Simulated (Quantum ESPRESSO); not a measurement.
# Calculated records

NaF (Villiaumite): zone-centre phonons. The structure is cubic, space group Fm-3m (No. 225). Conventional cell: a = 4.502 Å, b = 4.502 Å, c = 4.502 Å, α = 90.00°, β = 90.00°, γ = 90.00°. Nearest to Na lie 6 F at 2.25 Å. Nearest to F lie 6 Na at 2.25 Å. Farther neighbours and most contacts between anions are not listed. The calculation used DFT LDA, scalar-relativistic, plane waves, PseudoDojo norm-conserving pseudopotentials in Quantum ESPRESSO 7.5, with cutoff 97 Ry, 8×8×8 k-mesh, fixed occupations, response threshold 1.00e-18, field response on, q point (0, 0, 0) in one of its runs. The space group after relaxation is Fm-3m, the volume per atom is 11.4 Å³ and the gap on the k-mesh is 6.48 eV. The highest optical zone-centre mode (no LO-TO term) is 276.1 cm⁻¹. The highest mode moved by the LO-TO term is 428.2 cm⁻¹. The mean high-frequency dielectric constant is 1.93 and the largest Born charge in size (third of the trace) is 0.999 e. The mean static dielectric constant is 4.64 and the imaginary optical modes at the zone centre (no q mesh in this session) are none. At the LDA level the optical modes of NaF (Villiaumite) at the zone centre (no LO-TO term) lie at 276 cm⁻¹. Along the directions run, the highest mode that the macroscopic field moves lies at 428 cm⁻¹. These are harmonic frequencies at zero temperature: anharmonic shifts and linewidths and thermal expansion are left out.

```
CELL_PARAMETERS angstrom
-2.25106 0.00000 2.25106
0.00000 2.25106 2.25106
-2.25106 2.25106 0.00000
ATOMIC_POSITIONS crystal
Na 0.00000 0.00000 0.00000
F 0.50000 0.50000 0.50000
```

Measured cost of this study's runs, whether or not they are used above (LDA, NaF, 2 atoms), on shared hosts:

| program | run | k-mesh | cutoff | hardware | runs | wall time |
| --- | --- | --- | --- | --- | --- | --- |
| Quantum ESPRESSO's pw.x | SCF | 6×6×6 | 97 Ry | 4 MPI ranks of Arm Neoverse V1 | 1 | 2.2 s |
| Quantum ESPRESSO's pw.x | cell relaxation | 8×8×8 | 116 Ry | 4 MPI ranks of Arm Neoverse V1 | 1 | 32 s |
| Quantum ESPRESSO's pw.x | SCF | 8×8×8 | 97 Ry | 4 MPI ranks of Arm Neoverse V1 | 5 | 3.9 to 4.2 s each |
| Quantum ESPRESSO's ph.x | phonons by linear response | 8×8×8 | 97 Ry | 4 MPI ranks of Arm Neoverse V1 | 5 | 65 to 68 s each |
| Quantum ESPRESSO's dynmat.x | zone-centre modes, IR and Raman | 8×8×8 | 97 Ry | 1 thread of Arm Neoverse V1 | 2 | 0.44 s each |

Each time is that of one step. Some steps read the files of earlier runs, which need not all be listed here.

[Host names and launcher messages were left out of these logs when they were recorded.]

[Logs are printed without paths, hosts, clocks, repeated set-up lines and the standing remarks that a program may print on its own settings, such as how far it seeks lower states.]

[Hosts, paths, dates, database ids (printed as entryN), source tags and the programs' standing remarks are cut or masked in the printed files.]
